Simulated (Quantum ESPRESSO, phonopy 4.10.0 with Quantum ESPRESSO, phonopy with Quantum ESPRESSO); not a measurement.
# TbP (Fm-3m): two roads to the force constants, part 2 of 2

Aim: phonons of TbP (Fm-3m) by perturbation theory and by displaced supercells.

Quantum ESPRESSO 7.5; DFT PBEsol, scalar-relativistic, plane waves, PseudoDojo norm-conserving, 4f in core pseudopotentials.

So far. Step 9 (Modes with the sum rule): The rule moves no optical mode by more than 0.2 cm⁻¹. Step 13 (A changed mass): The top of the path falls from 312 to 221 cm⁻¹, a ratio of 0.71; a mode of that atom alone would give 0.71. The relaxed cell has a = 5.607 Å (conventional setting).

## 16. From forces to phonons

Forces over shifts give the constants, and symmetry fills in the rest; only wavevectors that fit the supercell are exact.

This step: DFT PBEsol, scalar-relativistic, plane waves, PseudoDojo norm-conserving, 4f in core pseudopotentials (phonopy 4.10.0 with Quantum ESPRESSO 7.5).

File phonons.py:

```python
import numpy as np
from ase.io import read
from phonopy import Phonopy
from phonopy.structure.atoms import PhonopyAtoms

cell = PhonopyAtoms(symbols=['Tb', 'P'],
                    cell=[[-2.80346978, 0.0, 2.80346978], [0.0, 2.80346978, 2.80346978], [-2.80346978, 2.80346978, 0.0]],
                    scaled_positions=[[0.0, 0.0, 0.0], [0.5, 0.5, 0.5]])
ph = Phonopy(cell, supercell_matrix=np.diag([2, 2, 2]), primitive_matrix=np.eye(3))
ph.generate_displacements(distance=0.02)
n = len(ph.supercells_with_displacements)
print('displaced supercells:', n, 'of', len(ph.supercell), 'atoms')
forces = np.array([read(f'disp-{i + 1:03d}.out', format='espresso-out').get_forces() for i in range(n)])
ph.forces = forces - forces.mean(axis=1, keepdims=True)
ph.produce_force_constants()
ph.symmetrize_force_constants()
ph.run_mesh([2, 2, 2], is_gamma_center=True)
m = ph.get_mesh_dict()
for q, w, f in zip(m['qpoints'], m['weights'], m['frequencies']):
    print('q', np.round(q, 4), 'weight', w, 'THz', np.round(f, 3))
ph.run_mesh([15, 15, 15], is_gamma_center=True)
ph.run_thermal_properties(temperatures=[100, 300, 600, 900], cutoff_frequency=0.05)
for t, F, S, C in zip(*ph.thermal_properties.thermal_properties):
    print(f'T {t:.0f} K  F {F:.3f} kJ/mol  S {S:.3f} J/K/mol  Cv {C:.3f} J/K/mol')
```

Run with:

```console
> python phonons.py
```

This step gave:

* mean frequency: 187.9 cm⁻¹
* logarithmic mean frequency: 169 cm⁻¹
* highest optical zone-centre mode (no LO-TO term): 239.8 cm⁻¹
* lowest optical zone-centre mode: 239.8 cm⁻¹
* lowest mode on the q mesh (acoustic ones at the zone centre apart): 93.09 cm⁻¹
* zero-point energy per atom: 34.95 meV
* heat capacity at 300 K: 23.08 J/(mol atoms K)
* vibrational entropy at 300 K: 31.16 J/(mol atoms K)

No LO-TO term; unit eigenvectors of the mass-weighted matrix. Modes at Γ, with each element's share of the kinetic energy:

| mode | frequency (cm⁻¹) | symmetry | Tb % | P % |
| --- | --- | --- | --- | --- |
| 1 | 0.0 | T1u | 84 | 16 |
| 2 | 0.0 | T1u | 84 | 16 |
| 3 | 0.0 | T1u | 84 | 16 |
| 4 | 239.8 | T1u | 16 | 84 |
| 5 | 239.8 | T1u | 16 | 84 |
| 6 | 239.8 | T1u | 16 | 84 |

Frequencies (cm⁻¹) at each irreducible wavevector; negative means imaginary. Frequencies by wavevector:

| q (fractions) | star | mode 1 | mode 2 | mode 3 | mode 4 | mode 5 | mode 6 |
| --- | --- | --- | --- | --- | --- | --- | --- |
| 0 0 0 | 1 | 0 | 0 | 0 | 239.8 | 239.8 | 239.8 |
| -0.5 0 0 | 4 | 107.9 | 107.9 | 165.9 | 261.2 | 261.2 | 312.4 |
| -0.5 -0.5 0 | 3 | 93.09 | 93.09 | 118.5 | 244.8 | 244.8 | 281.5 |

Phonopy, no LO-TO term. The phonon branches at the labelled points (cm⁻¹):

| point | branch 1 | branch 2 | branch 3 | branch 4 | branch 5 | branch 6 |
| --- | --- | --- | --- | --- | --- | --- |
| Γ | 0 | 0 | 0 | 240 | 240 | 240 |
| halfway | 80 | 80 | 120 | 254 | 254 | 262 |
| X | 93 | 93 | 118 | 245 | 245 | 282 |
| halfway | 95 | 103 | 119 | 246 | 252 | 282 |
| U | 100 | 118 | 124 | 248 | 267 | 283 |
| jump to K | 100 | 118 | 124 | 248 | 267 | 283 |
| halfway | 91 | 92 | 132 | 246 | 265 | 278 |
| Γ | 0 | 0 | 0 | 240 | 240 | 240 |
| halfway | 81 | 81 | 122 | 249 | 249 | 276 |
| L | 108 | 108 | 166 | 261 | 261 | 312 |
| halfway | 105 | 112 | 147 | 254 | 268 | 295 |
| W | 114 | 114 | 118 | 250 | 275 | 275 |
| halfway | 102 | 106 | 119 | 247 | 256 | 282 |
| X | 93 | 93 | 118 | 245 | 245 | 282 |

The phonon density of states has structure finer than the step of the table below, so its rows give means over 10 cm⁻¹, whole bins alone (the curve runs from -10 to 331 cm⁻¹). Peaks (cm⁻¹: height): P 251.8: 0.113, 281.8: 0.0566; Tb 103.7: 0.0982.

Phonopy on the run's constants, 17x17x17 mesh, Gaussian sigma 2.4 cm-1. Table of phonon density of states by wavenumber; means over each step; values in 1/cm⁻¹/cell:

| wavenumber (cm⁻¹) | P | Tb |
| --- | --- | --- |
| 0 | 1.0e-5 | 4.8e-5 |
| 10 | 0 | 2.5e-6 |
| 20 | 6.4e-5 | 3.5e-4 |
| 30 | 8.0e-5 | 4.6e-4 |
| 40 | 2.4e-4 | 0.00140 |
| 50 | 2.9e-4 | 0.00193 |
| 60 | 4.7e-4 | 0.00337 |
| 70 | 6.8e-4 | 0.00591 |
| 80 | 0.00104 | 0.0111 |
| 90 | 0.00187 | 0.0271 |
| 100 | 0.00276 | 0.0740 |
| 110 | 0.00187 | 0.0639 |
| 120 | 0.00101 | 0.0257 |
| 130 | 7.2e-4 | 0.0256 |
| 140 | 5.4e-4 | 0.0249 |
| 150 | 2.6e-4 | 0.0154 |
| 160 | 7.1e-5 | 0.00633 |
| 170 | 2.5e-6 | 5.2e-4 |
| 180 | 0 | 0 |
| 190 | 0 | 0 |
| 200 | 0 | 0 |
| 210 | 0 | 0 |
| 220 | 0 | 0 |
| 230 | 3.3e-5 | 5.1e-6 |
| 240 | 0.0110 | 0.00106 |
| 250 | 0.0886 | 0.00421 |
| 260 | 0.0591 | 0.00278 |
| 270 | 0.0419 | 0.00185 |
| 280 | 0.0447 | 0.00144 |
| 290 | 0.0268 | 5.2e-4 |
| 300 | 0.0120 | 1.2e-4 |
| 310 | 0.00392 | 1.3e-5 |
| 320 | 7.3e-5 | 0 |

Harmonic thermodynamic functions per atom, summed over the density of states scaled to three modes an atom; melting is ignored. Thermodynamic functions:

| T (K) | F_vib (meV/atom) | S (J/mol-atom/K) | C_V (J/mol-atom/K) |
| --- | --- | --- | --- |
| 0 | 34.95 | 0 | 0 |
| 50 | 34.59 | 2.657 | 6.206 |
| 100 | 31.43 | 9.653 | 14.3 |
| 200 | 14.61 | 22.16 | 21.09 |
| 300 | -13.28 | 31.16 | 23.08 |
| 400 | -49.22 | 37.92 | 23.86 |
| 500 | -91.4 | 43.29 | 24.24 |
| 600 | -138.6 | 47.73 | 24.45 |
| 700 | -190.1 | 51.51 | 24.58 |
| 800 | -245.2 | 54.8 | 24.67 |
| 900 | -303.6 | 57.71 | 24.72 |
| 1000 | -364.8 | 60.32 | 24.77 |

The path and the densities of states were interpolated afterwards from the same force constants.

## 17. The two compared: QE ph.x and QE displaced cells

Worked out from the results:

| Property | Result |
| --- | --- |
| root-mean-square difference | 0.19 cm⁻¹ |
| largest difference | 0.24 cm⁻¹ |
| root-mean-square difference on the path | 0.2 cm⁻¹ |
| largest difference on the path | 0.3 cm⁻¹ |

The 12 of 15 modes that differ most. Frequencies side by side:

| q (reciprocal lattice) | mode | QE ph.x (cm⁻¹) | QE displaced cells (cm⁻¹) |
| --- | --- | --- | --- |
| 0 0 0 | 4 | 239.6 | 239.8 |
| 0 0 0 | 5 | 239.6 | 239.8 |
| 0 0 0 | 6 | 239.6 | 239.8 |
| 0 0 -0.5 | 1 | 107.8 | 107.9 |
| 0 0 -0.5 | 4 | 260.9 | 261.2 |
| 0 0 -0.5 | 5 | 260.9 | 261.2 |
| 0 0 -0.5 | 6 | 312.3 | 312.4 |
| 0 -0.5 -0.5 | 1 | 92.96 | 93.09 |
| 0 -0.5 -0.5 | 2 | 92.96 | 93.09 |
| 0 -0.5 -0.5 | 4 | 244.6 | 244.8 |
| 0 -0.5 -0.5 | 5 | 244.6 | 244.8 |
| 0 -0.5 -0.5 | 6 | 281.3 | 281.5 |

The two runs side by side. Further quantities:

| quantity | QE ph.x | QE displaced cells |
| --- | --- | --- |
| CPU time (s, shared host) | 820 | 2100 |

The interpolated bands of the two lie on top of each other.

At the solved wavevectors the largest difference (acoustic modes at Γ apart) is 0.08 % of the highest mode.

## 18. Outcome

```yaml
space_group_after_relaxation: Fm-3m
volume_per_atom: 22.0 Å³
highest_optical_zone_centre_mode_no_lo_to_term: 239.8 cm⁻¹
q_mesh: 2×2×2
lowest_mode_on_the_q_mesh_acoustic_ones_at_the_zone_centre_apart: 93.0 cm⁻¹
zero_point_energy_per_atom: 34.8 meV
heat_capacity_at_300_k: 23.1 J/(mol atoms K)
vibrational_entropy_at_300_k: 31.3 J/(mol atoms K)
imaginary_modes_on_the_q_mesh: none
```

QE ph.x and QE displaced cells agree to 0.24 cm⁻¹ (0.08 % of the highest mode compared) on all solved modes but the acoustic ones at Γ, without the LO-TO term. TbP (Fm-3m) is dynamically stable on the 2×2×2 mesh; its spectrum reaches 312 cm⁻¹. At the PBEsol level the optical modes of TbP (Fm-3m) at the zone centre lie at 240 cm⁻¹. QE ph.x took 2.6 times less CPU time on a shared host, ground state included. These are harmonic frequencies at zero temperature: anharmonic shifts and linewidths and thermal expansion are left out. Spin-orbit coupling is left out, which can matter for the heavy elements here. In a metal the frequencies hang on the k mesh and the smearing, most of all near Kohn anomalies. The 4f electrons are frozen in the core as for a trivalent ion, in files made for PBE, so their moments and any magnetic order are left out. The relaxation ran at 42 Ry, under the 50 Ry recommended for these files; the stress of so short a basis can leave the cell about one per cent too small. The q mesh stands for a supercell only 7.9 Å across, so branches between the solved wavevectors are rough.

Wall times in the study that this comes from, which may hold more runs than are used here (PBEsol, TbP, cutoff 42 Ry), on shared hosts:

| program | run | atoms | k-mesh | q-mesh | supercell | hardware | runs | wall time |
| --- | --- | --- | --- | --- | --- | --- | --- | --- |
| Quantum ESPRESSO's pw.x | SCF | 2 | 6×6×6 | – | – | 4 MPI ranks of Arm Neoverse V1 | 1 | 1.9 s |
| Quantum ESPRESSO's pw.x | cell relaxation | 2 | 10×10×10 | – | – | 4 MPI ranks of Arm Neoverse V1 | 1 | 17 s |
| Quantum ESPRESSO's pw.x | SCF | 2 | 10×10×10 | – | – | 4 MPI ranks of Arm Neoverse V1 | 1 | 5.2 s |
| Quantum ESPRESSO's ph.x | phonons by linear response | 2 | 10×10×10 | 2×2×2 | – | 4 MPI ranks of Arm Neoverse V1 | 1 | 3.3 min |
| Quantum ESPRESSO's q2r.x | real-space force constants | 2 | 10×10×10 | 2×2×2 | – | 1 thread of Arm Neoverse V1 | 1 | 0.46 s |
| Quantum ESPRESSO's matdyn.x | phonon dispersion | 2 | 10×10×10 | 2×2×2 | – | 1 thread of Arm Neoverse V1 | 3 | 0.46 s each |
| Quantum ESPRESSO's matdyn.x | phonon density of states | 2 | 10×10×10 | 2×2×2 | – | 1 thread of Arm Neoverse V1 | 1 | 2.5 s |
| Quantum ESPRESSO's dynmat.x | zone-centre modes, IR and Raman | 2 | 10×10×10 | – | – | 1 thread of Arm Neoverse V1 | 2 | 0.45 to 0.46 s each |
| Quantum ESPRESSO's pw.x | SCF | 16 in the unit cell | 5×5×5 | – | 2×2×2 | 1 thread of Arm Neoverse V1 | 2 | 17 to 18 min each |

Each time is that of one step. Some steps read the files of earlier runs, which need not all be listed here.

[Host names and launcher messages were left out of these logs when they were recorded.]

[Logs are printed without paths, hosts, clocks, repeated set-up lines and the standing remarks that a program may print on its own settings, such as how far it seeks lower states.]

[Hosts, paths, dates, database ids (printed as entryN), source tags and the programs' standing remarks are cut or masked in the printed files.]
